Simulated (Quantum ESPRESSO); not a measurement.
# Angle-resolved view of monolayer T-MgBr2, strain -4 %, part 2 of 4

Wanted: the bands by layer, the work function or ionisation potential, and valence spectra of monolayer T-MgBr2, strain -4 %.

Quantum ESPRESSO 7.5; DFT, PBEsol, plane waves, ultrasoft GBRV pseudopotentials, scalar-relativistic.

So far, gap on the k-mesh (eV): step 2 (relaxation) 4.89.

### Step 3. Self-consistent run

The self-consistent run comes first.

The input, scf.in:

```
&control
  calculation = 'scf'
  prefix = 'pes'
  outdir = './tmp'
  pseudo_dir = './pp'
  tprnfor = .true.
/
&system
  ibrav = 0
  nat = 3
  ntyp = 2
  ecutwfc = 40.0
  ecutrho = 200.0
  occupations = 'smearing'
  nbnd = 20
  smearing = 'fd'
  degauss = 0.00147
/
&electrons
  conv_thr = 1.8e-08
  mixing_beta = 0.3
  electron_maxstep = 120
  mixing_mode = 'local-TF'
/
ATOMIC_SPECIES
Br 79.9040 br_pbesol_v1.4.uspp.F.UPF
Mg 24.3050 mg_pbesol_v1.4.uspp.F.UPF
CELL_PARAMETERS angstrom
 3.657599840 0.000000000 0.000000000
 -1.828799920 3.167572900 0.000000000
 0.000000000 0.000000000 18.129998190
ATOMIC_POSITIONS crystal
Br 0.333333330 0.666666670 0.585874080
Mg 0.000000000 0.000000000 0.500000000
Br 0.666666670 0.333333330 0.414125920
K_POINTS automatic
12 12 1 0 0 0
```

Launch:

```
$ OMP_NUM_THREADS=1 mpirun -n 4 pw.x -nk 4 -in scf.in > scf.out
```

Log:

```text
[banner, memory and clock lines left out]
Program PWSCF v.7.5 starts

          URL

     Message from routine setup:
     using ibrav=0 with symmetry is DISCOURAGED, use correct ibrav instead

     G-vector sticks info

     bravais-lattice index     =            0
     lattice parameter (alat)  =       6.9119  a.u.
     unit-cell volume          =    1417.4808 (a.u.)^3
     number of atoms/cell      =            3
     number of atomic types    =            2
     number of electrons       =        24.00
     number of Kohn-Sham states=           20
     kinetic-energy cutoff     =      40.0000  Ry
     charge density cutoff     =     200.0000  Ry
     scf convergence threshold =      1.8E-08
     mixing beta               =       0.3000
     number of iterations used =            8  local-TF  mixing
     Exchange-correlation= SLA  PW   PSX  PSC
                           (   1   4  10   8   0   0   0)

     celldm(1)=   6.911862  celldm(2)=   0.000000  celldm(3)=   0.000000
     celldm(4)=   0.000000  celldm(5)=   0.000000  celldm(6)=   0.000000

     crystal axes: (cart. coord. in units of alat)
               a(1) = (   1.000000   0.000000   0.000000 )
               a(2) = (  -0.500000   0.866025   0.000000 )
               a(3) = (   0.000000   0.000000   4.956802 )

     reciprocal axes: (cart. coord. in units 2 pi/alat)
               b(1) = (  1.000000  0.577351 -0.000000 )
               b(2) = (  0.000000  1.154701  0.000000 )
               b(3) = (  0.000000 -0.000000  0.201743 )

     PseudoPot. # 1 for Br read from file:
     ./pp/br_pbesol_v1.4.uspp.F.UPF
     Pseudo is Ultrasoft + core correction, Zval =  7.0
     Generated by new atomic code, or converted to UPF format
     Using radial grid of  879 points,  6 beta functions with:
                l(1) =   0
                l(2) =   0
                l(3) =   1
                l(4) =   1
                l(5) =   2
                l(6) =   2
     Q(r) pseudized with  8 coefficients,  rinner =    1.200   1.200   1.200
                                                       1.200   1.200

     PseudoPot. # 2 for Mg read from file:
     ./pp/mg_pbesol_v1.4.uspp.F.UPF
     Pseudo is Ultrasoft, Zval = 10.0
     Generated by new atomic code, or converted to UPF format
     Using radial grid of  821 points,  7 beta functions with:
                l(1) =   0
                l(2) =   0
                l(3) =   0
                l(4) =   1
                l(5) =   1
                l(6) =   2
                l(7) =   2
     Q(r) pseudized with  8 coefficients,  rinner =    1.200   1.200   1.200
                                                       1.200   1.200

     atomic species   valence    mass     pseudopotential
     Br                7.00    79.90400     Br( 1.00)
     Mg               10.00    24.30500     Mg( 1.00)

     12 Sym. Ops., with inversion, found

   Cartesian axes

     site n.     atom                  positions (alat units)
         1        Br     tau(   1) = (  -0.0000000   0.5773500   2.9040618  )
         2        Mg     tau(   2) = (   0.0000000   0.0000000   2.4784010  )
         3        Br     tau(   3) = (   0.5000000   0.2886750   2.0527402  )

     number of k points=    19  Fermi-Dirac smearing, width (Ry)=  0.0015
                       cart. coord. in units 2pi/alat
        k(    1) = (   0.0000000   0.0000000   0.0000000), wk =   0.0138889
        k(    2) = (   0.0000000   0.0962251   0.0000000), wk =   0.0833333
        k(    3) = (   0.0000000   0.1924502   0.0000000), wk =   0.0833333
        k(    4) = (   0.0000000   0.2886753   0.0000000), wk =   0.0833333
        k(    5) = (   0.0000000   0.3849004   0.0000000), wk =   0.0833333
        k(    6) = (   0.0000000   0.4811254   0.0000000), wk =   0.0833333
        k(    7) = (   0.0000000  -0.5773505   0.0000000), wk =   0.0416667
        k(    8) = (   0.0833333   0.1443376   0.0000000), wk =   0.0833333
        k(    9) = (   0.0833333   0.2405627   0.0000000), wk =   0.1666667
        k(   10) = (   0.0833333   0.3367878   0.0000000), wk =   0.1666667
        k(   11) = (   0.0833333   0.4330129   0.0000000), wk =   0.1666667
        k(   12) = (   0.0833333   0.5292380   0.0000000), wk =   0.1666667
        k(   13) = (   0.1666667   0.2886753   0.0000000), wk =   0.0833333
        k(   14) = (   0.1666667   0.3849004   0.0000000), wk =   0.1666667
        k(   15) = (   0.1666667   0.4811254   0.0000000), wk =   0.1666667
        k(   16) = (   0.1666667   0.5773505   0.0000000), wk =   0.0833333
        k(   17) = (   0.2500000   0.4330129   0.0000000), wk =   0.0833333
        k(   18) = (   0.2500000   0.5292380   0.0000000), wk =   0.1666667
        k(   19) = (   0.3333333   0.5773505   0.0000000), wk =   0.0277778

     Dense  grid:    67703 G-vectors     FFT dimensions: (  32,  32, 160)

     Smooth grid:    48329 G-vectors     FFT dimensions: (  27,  27, 144)

     Initial potential from superposition of free atoms

     starting charge      23.6997, renormalised to      24.0000

     negative rho (up, down):  4.149E-04 0.000E+00
     Starting wfcs are   13 randomized atomic wfcs +    7 random wfcs

     per-process dynamical memory:    57.3 Mb

     Self-consistent Calculation

     iteration #  1     ecut=    40.00 Ry     beta= 0.30
     Davidson diagonalization with overlap
     ethr =  1.00E-02,  avg # of iterations =  8.6

     Threshold (ethr) on eigenvalues was too large:
     Diagonalizing with lowered threshold

     Davidson diagonalization with overlap
     ethr =  2.85E-04,  avg # of iterations =  9.5

     negative rho (up, down):  1.322E-04 0.000E+00

     total energy              =    -206.48908400 Ry
     estimated scf accuracy    <       0.06762829 Ry

     iteration #  2     ecut=    40.00 Ry     beta= 0.30
     Davidson diagonalization with overlap
     ethr =  2.82E-04,  avg # of iterations =  1.2

     negative rho (up, down):  3.700E-07 0.000E+00

     total energy              =    -206.46002670 Ry
     estimated scf accuracy    <       0.04590686 Ry

     iteration #  3     ecut=    40.00 Ry     beta= 0.30
     Davidson diagonalization with overlap
     ethr =  1.91E-04,  avg # of iterations =  2.0

     negative rho (up, down):  3.193E-08 0.000E+00

     total energy              =    -206.46702799 Ry
     estimated scf accuracy    <       0.00288788 Ry

     iteration #  4     ecut=    40.00 Ry     beta= 0.30
     Davidson diagonalization with overlap
     c_bands:  2 eigenvalues not converged
     ethr =  1.20E-05,  avg # of iterations = 13.7

     total energy              =    -206.46748622 Ry
     estimated scf accuracy    <       0.00110310 Ry

     iteration #  5     ecut=    40.00 Ry     beta= 0.30
     Davidson diagonalization with overlap
     ethr =  4.60E-06,  avg # of iterations =  5.4

     total energy              =    -206.46745373 Ry
     estimated scf accuracy    <       0.00028442 Ry

     iteration #  6     ecut=    40.00 Ry     beta= 0.30
     Davidson diagonalization with overlap
     ethr =  1.19E-06,  avg # of iterations =  4.1

     negative rho (up, down):  4.313E-08 0.000E+00

     total energy              =    -206.46748832 Ry
     estimated scf accuracy    <       0.00006947 Ry

     iteration #  7     ecut=    40.00 Ry     beta= 0.30
     Davidson diagonalization with overlap
     ethr =  2.89E-07,  avg # of iterations =  4.2

     negative rho (up, down):  3.376E-07 0.000E+00

     total energy              =    -206.46752147 Ry
     estimated scf accuracy    <       0.00000598 Ry

     iteration #  8     ecut=    40.00 Ry     beta= 0.30
     Davidson diagonalization with overlap
     ethr =  2.49E-08,  avg # of iterations =  6.0

     negative rho (up, down):  1.266E-05 0.000E+00

     total energy              =    -206.46753038 Ry
     estimated scf accuracy    <       0.00000611 Ry

     iteration #  9     ecut=    40.00 Ry     beta= 0.30
     Davidson diagonalization with overlap
     c_bands:  1 eigenvalues not converged
     ethr =  2.49E-08,  avg # of iterations =  6.9

     negative rho (up, down):  1.565E-05 0.000E+00

     total energy              =    -206.46753183 Ry
     estimated scf accuracy    <       0.00000161 Ry

     iteration # 10     ecut=    40.00 Ry     beta= 0.30
     Davidson diagonalization with overlap
     ethr =  6.71E-09,  avg # of iterations =  2.0

     negative rho (up, down):  1.001E-04 0.000E+00

     total energy              =    -206.46753233 Ry
     estimated scf accuracy    <       0.00000092 Ry

     iteration # 11     ecut=    40.00 Ry     beta= 0.30
     Davidson diagonalization with overlap
     ethr =  3.82E-09,  avg # of iterations =  3.7

     negative rho (up, down):  9.177E-05 0.000E+00

     total energy              =    -206.46753265 Ry
     estimated scf accuracy    <       0.00000015 Ry

     iteration # 12     ecut=    40.00 Ry     beta= 0.30
     Davidson diagonalization with overlap
     ethr =  6.24E-10,  avg # of iterations =  4.8

     negative rho (up, down):  8.788E-05 0.000E+00

     total energy              =    -206.46753271 Ry
     estimated scf accuracy    <       0.00000002 Ry

     iteration # 13     ecut=    40.00 Ry     beta= 0.30
     Davidson diagonalization with overlap
     ethr =  9.27E-11,  avg # of iterations =  4.6

     negative rho (up, down):  8.030E-05 0.000E+00

     End of self-consistent calculation

          k = 0.0000 0.0000 0.0000 (  5979 PWs)   bands (ev):

   -77.2351 -44.1977 -44.1977 -44.1892 -17.4815 -16.9619  -6.8864  -4.4192
    -3.6609  -3.6609  -3.3577  -3.3577   1.5289   2.6932   3.4196   3.5051
     4.4651   5.5611   5.9183   5.9186

          k = 0.0000 0.0962 0.0000 (  5984 PWs)   bands (ev):

   -77.2351 -44.1981 -44.1978 -44.1892 -17.4394 -16.9339  -6.8398  -4.4487
    -3.9321  -3.7396  -3.6554  -3.3958   1.8192   3.0232   3.5306   3.6016
     4.5297   5.5170   5.6299   6.0675

          k = 0.0000 0.1925 0.0000 (  6018 PWs)   bands (ev):

   -77.2351 -44.1991 -44.1981 -44.1890 -17.3199 -16.8565  -6.7203  -4.8617
    -4.3364  -4.1957  -3.9326  -3.5083   2.4135   3.4880   3.7650   3.9641
     4.6211   5.1837   5.5851   6.0468

          k = 0.0000 0.2887 0.0000 (  6042 PWs)   bands (ev):

   -77.2350 -44.2006 -44.1984 -44.1887 -17.1439 -16.7503  -6.6203  -5.6364
    -4.9531  -4.2284  -4.1634  -3.6664   2.8596   3.2749   3.8805   4.3583
     4.8070   5.2343   5.7690   6.3148

          k = 0.0000 0.3849 0.0000 (  6062 PWs)   bands (ev):

   -77.2349 -44.2020 -44.1988 -44.1885 -16.9470 -16.6477  -6.7689  -6.2561
    -5.2437  -4.3689  -4.2531  -3.8218   2.5666   3.1651   3.7773   4.7190
     5.0331   5.6932   5.8857   6.4048

          k = 0.0000 0.4811 0.0000 (  6082 PWs)   bands (ev):

   -77.2349 -44.2031 -44.1990 -44.1883 -16.7782 -16.5844  -7.1090  -6.6137
    -5.1621  -4.5075  -4.3323  -3.9324   2.1772   3.1105   3.5005   4.8301
     5.6562   6.2918   6.2985   6.6661

          k = 0.0000-0.5774 0.0000 (  6074 PWs)   bands (ev):

   -77.2349 -44.2034 -44.1991 -44.1882 -16.7035 -16.5713  -7.2582  -6.7407
    -5.0617  -4.5561  -4.3957  -3.9721   2.0330   3.1175   3.3408   4.7776
     6.2550   6.5898   6.7127   7.1012

          k = 0.0833 0.1443 0.0000 (  6017 PWs)   bands (ev):

   -77.2351 -44.1988 -44.1980 -44.1890 -17.3586 -16.8811  -6.7560  -4.6513
    -4.2242  -4.1624  -3.7913  -3.5258   2.2623   3.4629   3.7264   3.8582
     4.5327   5.3825   5.4041   6.1823

          k = 0.0833 0.2406 0.0000 (  6032 PWs)   bands (ev):

[...]
4.7119   5.1689   5.5465   5.9752

          k = 0.0833 0.3368 0.0000 (  6072 PWs)   bands (ev):

[...]
4.9756   5.5147   5.7764   6.1368

          k = 0.0833 0.4330 0.0000 (  6060 PWs)   bands (ev):

[...]
5.3775   5.9111   6.1681   6.3451

          k = 0.0833 0.5292 0.0000 (  6076 PWs)   bands (ev):

[...]
5.7902   6.2841   6.8501   7.2299

          k = 0.1667 0.2887 0.0000 (  6049 PWs)   bands (ev):

[...]
5.0744   5.4022   5.5035   6.0776

          k = 0.1667 0.3849 0.0000 (  6069 PWs)   bands (ev):

[...]
5.4528   5.8638   6.0177   6.2061

          k = 0.1667 0.4811 0.0000 (  6086 PWs)   bands (ev):

[...]
5.7044   6.0527   6.6097   6.9126

          k = 0.1667 0.5774 0.0000 (  6087 PWs)   bands (ev):

   -77.2349 -44.2030 -44.2000 -44.1882 -16.6519 -16.5503  -7.0555  -6.5494
    -5.3510  -5.1252  -4.4494  -4.3178   2.5865   3.8411   4.1288   5.2694
     5.3868   6.9351   6.9735   7.2577

          k = 0.2500 0.4330 0.0000 (  6077 PWs)   bands (ev):

   -77.2349 -44.2024 -44.2002 -44.1882 -16.7259 -16.5545  -6.8068  -6.3023
    -5.6467  -5.0220  -4.7034  -4.2038   2.9874   3.8761   4.4261   5.6475
     5.9996   6.1514   6.5429   6.7407

          k = 0.2500 0.5292 0.0000 (  6068 PWs)   bands (ev):

   -77.2349 -44.2024 -44.2008 -44.1881 -16.6208 -16.5392  -6.8289  -6.3365
    -5.8614  -5.3623  -4.5828  -4.3205   2.8461   4.0717   4.3386   5.8286
     6.2071   6.6970   6.8890   7.3433

          k = 0.3333 0.5774 0.0000 (  6033 PWs)   bands (ev):

   -77.2349 -44.2017 -44.2017 -44.1881 -16.5580 -16.5580  -6.6638  -6.1845
    -6.1845  -5.6396  -4.4512  -4.4512   2.8886   4.2074   4.2074   6.5841
     6.7121   6.8277   6.8278   7.2571

     the Fermi energy is    -0.4235 ev

!    total energy              =    -206.46753269 Ry
     estimated scf accuracy    <          7.2E-09 Ry
     smearing contrib. (-TS)   =       0.00000000 Ry
     internal energy E=F+TS    =    -206.46753269 Ry

     The total energy is F=E-TS. E is the sum of the following terms:
     one-electron contribution =    -671.20914264 Ry
     hartree contribution      =     334.07912045 Ry
     xc contribution           =     -56.12926027 Ry
     ewald contribution        =     186.79174978 Ry

     convergence has been achieved in  13 iterations

     negative rho (up, down):  8.030E-05 0.000E+00

     Forces acting on atoms (cartesian axes, Ry/au):

     atom    1 type  1   force =    -0.00000000   -0.00000000    0.00128911
     atom    2 type  2   force =     0.00000000    0.00000000    0.00000000
     atom    3 type  1   force =     0.00000000    0.00000000   -0.00128911

     Total force =     0.001823     Total SCF correction =     0.000041

     XML data file, charge density, pseudopotentials, collected wavefunctions

                                        0.00s GPU  (     461 calls)
```

The job ended after 39 s (4 MPI ranks of Intel Xeon at 2.70GHz, shared host).

Numbers from this step:

* free energy: -2809.1339 eV
* Fermi energy: -0.4235 eV
* gap on the k-mesh: 4.887 eV

### Step 4. Planar potential and vacuum level

pp.x writes the bare plus Hartree potential and average.x takes its planar mean, whose flat part in the vacuum is the vacuum level.

The input, pp.in:

```
&inputpp
  prefix = 'pes'
  outdir = './tmp'
  filplot = 'v.dat'
  plot_num = 11
/
```

The input, average.in:

```
1
v.dat
1.0
400
3
3.779
```

Launch:

```
$ OMP_NUM_THREADS=1 pp.x -in pp.in > pp.out
$ OMP_NUM_THREADS=1 average.x < average.in > average.out
```

Log:

```text
[banner, memory and clock lines left out]
Program POST-PROC v.7.5 starts

          URL

     ./tmp/pes.save/

     IMPORTANT: XC functional enforced from input :
     Exchange-correlation= PBESOL
                           (   1   4  10   8   0   0   0)
     Any further DFT definition will be discarded
     Please, verify this is what you really want

     G-vector sticks info

     negative rho (up, down):  8.030E-05 0.000E+00

     Calling punch_plot, plot_num =  11
     Writing data to file  v.dat
     Message from routine chdens:
     namelist plot not found or invalid, exiting
```

The job ended after 4.2 s (1 MPI rank).

This step gave:

```
ionisation potential, upper face                                    : 7.016 eV
upper vacuum level less the lowest empty level (Kohn–Sham affinity) : 2.129 eV
ionisation potential, lower face                                    : 7.016 eV
```

The planar mean, electrostatic potential oscillates, so the rows of the table below give means over windows of 0.91 Å about each position, cut where the curve ends. Its maxima inside the range that stand out by 2 % of the span (Å: eV): 7.48: 9.28, 8.39: -0.882, 9.74: -0.882, 10.65: 9.28. Its minima: 6.93: 0.787, 8.11: -1.85, 9.06: -5.92, 10.02: -1.85, 11.20: 0.787.

From the valence-band maximum. Table of planar mean, electrostatic potential by z; means over each step:

z (Å), planar mean, electrostatic potential (eV) and a bar from the least value:
```
     0.46       7.02 ##############################
     1.36       7.02 ##############################
     2.27       7.02 ##############################
     3.18       7.02 ##############################
     4.09       7.01 ##############################
     5.00       7.00 ##############################
     5.91       6.62 #############################
     6.82       3.35 ###################
     7.73       4.36 ######################
     8.64      -3.04 
     9.55      -2.72 #
    10.46       4.94 ########################
    11.37       3.36 ###################
    12.28       6.70 #############################
    13.19       7.00 ##############################
    14.10       7.02 ##############################
    15.01       7.02 ##############################
    15.92       7.02 ##############################
    16.83       7.02 ##############################
    17.74       7.02 ##############################
```

[end of part 2 of 4]

[Logs are printed without paths, hosts, clocks, repeated set-up lines and the standing remarks that a program may print on its own settings, such as how far it seeks lower states.]

[Hosts, paths, dates, database ids (printed as entryN), source tags and the programs' standing remarks are cut or masked in the printed files.]

[Maps of the electrostatic potential energy from the unnamed code leave out the sawtooth potential of an applied field or a dipole correction, so their vacuum need not be flat; work functions include it.]
